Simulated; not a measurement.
# A convergence test on CaF2 (Fluorite): k mesh of the hybrid

Wanted: the cheapest k mesh of the hybrid that holds the HSE06 gap of CaF2 (Fluorite).

Program: the unnamed code. Level of theory: DFT, HSE06, plane waves, PAW. Results are calculated unless marked as measured.

**1. The structure**

The structure is cubic, space group Fm-3m (No. 225). The conventional cell has a = 5.462 Å, b = 5.462 Å, c = 5.462 Å, α = 90.00°, β = 90.00°, γ = 90.00°. Ca has 8 F at 2.37 Å nearest. F has 4 Ca at 2.37 Å nearest. Farther neighbours and most contacts between anions are not listed.

The cell and positions come from the Crystallography Open Database and are kept as given unless a step says otherwise. The default PAW set here is soft_2. Its files were made with PBE.

**2. k mesh of the hybrid: 2×2×2**

File input.yaml:

```yaml
crystal:
  lattice:
    - [0.0, 2.731, 2.731]
    - [2.731, 0.0, 2.731]
    - [2.731, 2.731, 0.0]
  atoms:
    - { symbol: Ca, position: [0.0, 0.0, 0.0] }
    - { symbol: F, position: [0.25, 0.25, 0.25] }
    - { symbol: F, position: [0.75, 0.75, 0.75] }
kpoints:
  mp_grid: { grid: [2, 2, 2] }
  band_path:
    path:
      - [0.0, 0.0, 0.0]
      - [0.5, 0.0, 0.5]
      - [0.625, 0.25, 0.625]
      - [0.375, 0.375, 0.75]
      - [0.5, 0.5, 0.5]
      - [0.5, 0.25, 0.75]
    npoints: 1
hamiltonian:
  xc: hse06
scf:
  occupations: { method: fixed }
  n_extra_bands: 5
output:
  eigenvalues: true
  write_density: true
  write_potential: true
  elf: true
  volumetric_format: npy
```

The run is started by

```sh
> dft run input.yaml --threads 3 --pin off --max-ram 92160MiB --backend cuda --events-out ev --progress --plain --runs-dir out --devices 1 --max-vram 13GiB  # rebuilt from the run's record
```

Numbers of over 12 decimals in the logs are rounded to 6 here.

What it wrote:

```text
scf.n_extra_bands = 5 over 12 filled bands (N_el = 24.0): the run solves 17 bands
exact exchange: scf.exx.singularity resolves to wigner_seitz, which cuts the screened interaction at the faces of the exchange supercell's Wigner-Seitz cell, so that each pair interacts once, at the shortest of its separations (the periodic images that this leaves out come, for a point-like exchange hole, to about 0.133 eV on a filled level). The cut falls within the interaction's reach, and what an exchange supercel [...]
GPUs: using 1 of 1 available (devices: 1).
Engine: dft, x86_64-unknown-linux-gnu
Pseudopotentials: kind: paw
Pseudopotential: Ca, paw, valence charge 10, recommended cutoff 420 eV (normal), Ca.paw
Pseudopotential: F, paw, valence charge 7, recommended cutoff 420 eV (normal), F.paw
Functional definition: HSE06
  parameter a = 0.25
  parameter omega = 0.11/bohr
  exchange = pbe_x - a*pbe_x_sr(omega) + a*exact_x_sr(omega)
  correlation = pbe_c
davidson cushion auto → on  (no smearing: the cushion is to keep the highest requested band from converging to the state above it; pin scf.eigensolver.cushion to override)
device memory: the entry about to start is reckoned to put 0.8 GiB on a device that reports 69.3 GiB free (of which the cap on the GPU budget leaves the run 13.0 GiB)
GPU FFT provider: cuFFT
GPU libraries: cuBLAS 13.8.2, cuFFT 12.4.0, cuSOLVER 12.3.4
Crystal: 3 atoms, lattice volume = 40.738 Å³
Basis set: ecut = 420 eV, 821 PW (Γ)
Bands: 17, of which v1, the nominal top of the filled ones, is band 12 counted from 1 (11 counted from 0)
Symmetry: 48 space group operations
Space group: Fm-3m (ITA 225), of the structure as read, at distance tolerance 3.4e-5 Å
k-points: 3 of 8
Non-local potential: Ca, projectors of the file, l = 0: 3, l = 1: 2, l = 2: 2
Non-local potential: F, projectors of the file, l = 0: 2, l = 1: 2, l = 2: 1
PAW form: soft (Blöchl's): semilocal exchange-correlation on the pseudo side does not see the compensation charge
PAW frozen core: Ca, regenerated for the run's functional, and the local potential with it (the file was generated under x = pbe(κ = 0.804, μ = 0.219515), c = pbe(β = 0.066725))
PAW frozen core: F, regenerated for the run's functional, and the local potential with it (the file was generated under x = pbe(κ = 0.804, μ = 0.219515), c = pbe(β = 0.066725))
PAW one-centre angular grid: Ca, 110 points (default); XC on 64 Gauss nodes
PAW one-centre angular grid: F, 110 points (default); XC on 64 Gauss nodes
Initial density: superposition of atomic densities (neutral atoms: chi_scale 0, normalization atom), corrected by the library's trained network
Initial wavefunctions: pseudopotential atomic-orbital guess
GPU buffer pool allocated for 19683 grid points (all kernels)
GPU transforms: local potential and band sums: pruned to the plane-wave sphere, on 25×25×25
Functional: x = pbe(κ = 0.804, μ = 0.219515), c = pbe(β = 0.066725), warm-up for x = pbe(κ = 0.804, μ = 0.219515) + 0.25 (exact − pbe) at short range (hse, ω = 0.207870 Å⁻¹), c = pbe(β = 0.066725); HSE06 as pw.x's `hse` composes it (authors' and Libxc's form: `xc: wpbeh`)
SCF iter   1: F=—  HF=-3439.766554 eV  |F-HF|=—  |Δ(HF+E_count)|=         —  Δρ=1.25e-3  dr2=4.93e-4  ethr=1.77e-3  ⟨swp⟩=3.0  Hψ=371  notcnv=0
preconditioner: auto → none  [insulator: Δε(μ)=7.304 eV  Ē_g=18.766 eV  n_scr=14 (ndim 8)  ℏωp=27.3 eV  f_vac=0.118]
SCF iter   2: F=-3439.766690 eV  HF=-3439.766710 eV  |F-HF|=2.03e-5  |Δ(HF+E_count)|=   1.56e-4  Δρ=8.24e-4  dr2=1.32e-4  ethr=2.05e-6  ⟨swp⟩=4.0  Hψ=168  notcnv=0
SCF 1 stopped early in 2 iterations: F = -3439.766690 eV  dr2 = 1.32e-4
  greatest PAW one-centre occupation: 0.995 electrons in one spin orbital (limit 2), on the Ca atom at site 0 (counted from 0), in its partial waves of l = 0
device memory: the entry about to start is reckoned to put 1.1 GiB on a device that reports 68.6 GiB free (of which the cap on the GPU budget leaves the run 13.0 GiB)
[...]
SCF iter   3: F=—  HF=-3440.342731 eV  |F-HF|=—  |Δ(HF+E_count)|=   5.92e-3  Δρ=2.34e-3  dr2=1.59e-3  ethr=5.49e-6  ⟨swp⟩=4.0  Hψ=160  notcnv=0
SCF iter   4: F=—  HF=-3440.342138 eV  |F-HF|=—  |Δ(HF+E_count)|=   5.92e-4  Δρ=8.75e-4  dr2=2.19e-4  ethr=5.49e-6  ⟨swp⟩=3.0  Hψ=126  notcnv=0
iter 5 solved again at ethr=2.47e-9 eV; its pass at ethr=6.96e-7 eV (dr2=5.94e-7 eV) is discarded
SCF iter   5: F=—  HF=-3440.342074 eV  |F-HF|=—  |Δ(HF+E_count)|=   6.46e-5  Δρ=7.67e-5  dr2=2.68e-5  ethr=2.47e-9  ⟨swp⟩=4.0  Hψ=286  notcnv=0
eigensolver tolerance schedule calibrated: the retry pair's looser diagonalisation under-reported the residual by θ = 0.43 (0.17/decade); ethr = c·dr2/N_el runs at the constant in force after the calibration composes with the one it found (an armed cap, an earlier calibration), c = 3.3e-2
SCF iter   6: F=—  HF=-3440.342360 eV  |F-HF|=—  |Δ(HF+E_count)|=   2.86e-4  Δρ=5.45e-4  dr2=7.74e-5  ethr=1.42e-9  ⟨swp⟩=5.0  Hψ=220  notcnv=0
SCF iter   7: F=-3440.342333 eV  HF=-3440.342334 eV  |F-HF|=2.01e-7  |Δ(HF+E_count)|=   2.65e-5  Δρ=3.61e-5  dr2=5.45e-7  ethr=1.42e-9  ⟨swp⟩=5.0  Hψ=202  notcnv=0
SCF 2 stopped early in 7 iterations: F = -3440.342333 eV  dr2 = 5.45e-7
  greatest PAW one-centre occupation: 0.996 electrons in one spin orbital (limit 2), on the Ca atom at site 0 (counted from 0), in its partial waves of l = 0
hybrid outer 1: dexx = +8.697e-3 eV, tail = 1.32e-5 eV
GPU FFT provider: cuFFT
GPU libraries: cuBLAS 13.8.2, cuFFT 12.4.0, cuSOLVER 12.3.4
GPU buffer pool allocated for 19683 grid points (all kernels)
GPU transforms: local potential and band sums: pruned to the plane-wave sphere, on 25×25×25
Exchange kernel: α = 0.2500, screened, ω = 0.2079 Å⁻¹, Wigner–Seitz truncation, v(0) = 691.3869 eV·Å³, q-mesh 2×2×2, nearest image of the exchange supercell L = 7.72 Å, pair-density grid 18×18×18, without the augmentation charges, whose exchange is taken in its separable form by FFT convolution over the k-point mesh (sized by the pseudopotential files, 24×24×24 at the most), smooth part of the exact exchange by density-matrix convolution in up to 130.8 MiB of GPU memory as planned if the GPU has room (build and FFT work areas not counted)
Frozen-core exchange: fock
SCF iter   1: F=—  HF=-3440.342473 eV  |F-HF|=—  |Δ(HF+E_count)|=         —  Δρ=7.04e-5  dr2=1.36e-6  ethr=2.74e-7  ⟨swp⟩=3.0  Hψ=135  notcnv=0
preconditioner: auto → none  [insulator: Δε(μ)=9.371 eV  Ē_g=21.845 eV  n_scr=14 (ndim 8)  ℏωp=27.3 eV  f_vac=0.131]
iter 2 solved again at ethr=2.39e-10 eV; its pass at ethr=5.23e-9 eV (dr2=5.74e-8 eV) is discarded
SCF iter   2: F=-3440.342473 eV  HF=-3440.342473 eV  |F-HF|=9.05e-9  |Δ(HF+E_count)|=   3.64e-7  Δρ=2.29e-5  dr2=6.92e-8  ethr=2.39e-10  ⟨swp⟩=2.7  Hψ=263  notcnv=0
SCF 3 converged in 2 iterations: F = -3440.342473 eV  dr2 = 6.92e-8
hybrid outer 2: dexx = +1.668e-7 eV, tail = 1.68e-7 eV, Δε = 1.31e-3 eV (about 1.76e-4 eV left of the loop's levels)
device memory: the entry about to start is reckoned to put 0.3 GiB on a device that reports 65.2 GiB free (of which the cap on the GPU budget leaves the run 13.0 GiB)
NSCF: frozen V_eff on 6 k-points
hybrid SCF converged: 2 outer / 9 inner (+2 warm-up), last move |dexx| = 1.67e-7 eV, tail = 1.68e-7 eV
Stability not checked: this state was not tested for a lower state beside it, because the functional holds exact exchange (a hybrid, or Hartree-Fock), whose exchange loop this test does not read (fock_operator; see scf.lower_state_search)
Free energy (F): -3440.342473 eV
Frozen-core exchange: fock
Harris-Foulkes:  -3440.342473 eV  (|F-HF|=9.05e-9)
Internal energy: -3440.342473 eV  (E = F + TS)
E sigma→0 (E₀):  -3440.342473 eV
Fermi energy:    1.731926 eV
--- Per-component energies (eV) ---
  E_band       = -239.208324
  E_kinetic    = 697.897891
  E_local      = -1791.245648  (includes V_loc(G=0)·N_el)
  E_nonlocal   = 207.079082
  E_hartree    = 639.661098
  E_xc         = -239.056129
  E_vxc        = -300.230674  (∫ρ·V_xc dr)
  E_exx        = -82.469640  (= α·E_x^exact, valence–valence)
  E_paw        = -1238.610235  (= ΣΔE_a)
  E_vpaw       = -167.090363  (= ΣTr[D̂ρ^β])
  E_aug_tail   = 0.004092  (compensation charges beyond the density's cutoff)
  E_ewald      = -1633.390363
  E_core_change = -0.212621  (= ΣΔE_core)
  E_smearing   = -0.000000  (= −TS)
  E_closure    = -0.000000  (closes the sum)
  Σ components = -3440.342473   (vs F -3440.342473, Δ=4.55e-13)
--- Band table (eV) ---
  k-point 0: bands = [... 8 lower, -0.4583, 1.4604, 1.4604, 1.4604, 11.1022, 13.5208, 13.5208, 15.7860, ... 1 higher]
  k-point 1: bands = [... 8 lower, 0.3923, 0.4496, 0.8442, 0.8442, 13.7443, 13.7443, 14.1336, 14.5445, ... 1 higher]
  k-point 2: bands = [... 8 lower, -0.0113, 1.3687, 1.3687, 1.7319, 12.1743, 13.9126, 14.5827, 15.4171, ... 1 higher]
```

Run time: 11 s. Hardware: 1 × NVIDIA H100 80GB HBM3 (shared by 6 runs) with 3 threads of AMD EPYC 7R13 (Zen 3), shared host; peak memory 1 GiB; 4.8 s of CPU time.

Numbers from this step:

```yaml
gap: 9.370 eV
valence_top_at: X
conduction_bottom_at: Γ
least_direct_gap: 9.642 eV
exact_exchange_fraction: 0.25
```

The gap is indirect, with the least direct gap 0.27 eV higher.

**3. k mesh of the hybrid: 4×4×4**

Edit input.yaml of step 2 so:

```diff
@@ -10,3 +10,3 @@
 kpoints:
-  mp_grid: { grid: [2, 2, 2] }
+  mp_grid: { grid: [4, 4, 4] }
   band_path:
@@ -27,5 +27 @@
   eigenvalues: true
-  write_density: true
-  write_potential: true
-  elf: true
-  volumetric_format: npy
```

What it wrote:

```text
[...]
GPUs: using 1 of 1 available (devices: 1).
[...]
GPU FFT provider: cuFFT
GPU libraries: cuBLAS 13.8.2, cuFFT 12.4.0, cuSOLVER 12.3.4
Crystal: 3 atoms, lattice volume = 40.738 Å³
Basis set: ecut = 420 eV, 821 PW (Γ)
Bands: 17, of which v1, the nominal top of the filled ones, is band 12 counted from 1 (11 counted from 0)
[... 1 set-up line as in the run before ...]
[...]
k-points: 8 of 64
[...]
Fermi energy:    1.715323 eV
[...]
--- Band table (eV; the first three rows and the last of 8) ---
  k-point 0: bands = [... 8 lower, -0.4740, 1.4483, 1.4483, 1.4483, 11.0851, 13.5219, 13.5219, 15.7889, ... 1 higher]
  k-point 1: bands = [... 8 lower, -0.0316, 0.8850, 1.1861, 1.1861, 12.4317, 13.6310, 13.6310, 15.3380, ... 1 higher]
  k-point 2: bands = [... 8 lower, 0.3751, 0.4349, 0.8312, 0.8312, 13.7453, 13.7453, 14.1314, 14.5352, ... 1 higher]
  k-point 7: bands = [... 8 lower, 0.6256, 0.6256, 1.4420, 1.6200, 12.5233, 14.1729, 14.3375, 14.3375, ... 1 higher]
[key lines of the parts left out:]
Free energy (F): -3440.370832 eV
```

Elapsed: 14 s, on 1 × NVIDIA H100 80GB HBM3 (shared by 6 runs) with 3 threads; peak memory 1 GiB; 7.3 s of CPU time.

This step gave:

| Quantity | Value |
| --- | --- |
| gap | 9.370 eV |
| valence top at | X |
| conduction bottom at | Γ |
| least direct gap | 9.637 eV |

The gap is 9.370 eV, −0.001 eV from the run before at this level.

**4. The series**

Differences are against the last row; a negative gap means that bands overlap, and a run with a band path holds that path's time. Times are wall times on 1 × NVIDIA H100 80GB HBM3 (shared by 6 runs) with 3 threads of AMD EPYC 7R13 (Zen 3), shared host, good to a factor of about two.

```tsv
k mesh of the hybrid	gap (eV)	direct gap (eV)	gap error (eV)	energy error (meV/atom)	irreducible k	time
2×2×2	9.370	9.642	+0.001	+9.5	3	11 s
4×4×4	9.370	9.637	+0.000	+0.0	8	14 s
```

**5. What came out**

```json
{
 "2×2×2": "9.370 eV",
 "4×4×4": "9.370 eV"
}
```

**Reading.** The gap holds to 0.02 eV from 2×2×2 on, the cheapest setting tried. At 2×2×2 the gap is off by +0.001 eV and the energy by +9 meV/atom. The gap is read over the mesh and added points near the edges, so meshes differ mainly through the density and, for a hybrid, the exchange operator.

[Paths, hosts, dates, memory and timing lines, banners, echoed tables and standing remarks are left out of the program output.]

[Logs are printed without paths, hosts, clocks, repeated set-up lines and the standing remarks that a program may print on its own settings, such as how far it seeks lower states.]

[Runs of the session that timed out or met a known fault of the program may be left out.]

[Cells called generated may have been cut or substituted from an entry of the Crystallography Open Database or the Materials Project.]

[Hosts, paths, dates, database ids (printed as entryN), source tags and the programs' standing remarks are cut or masked in the printed files.]
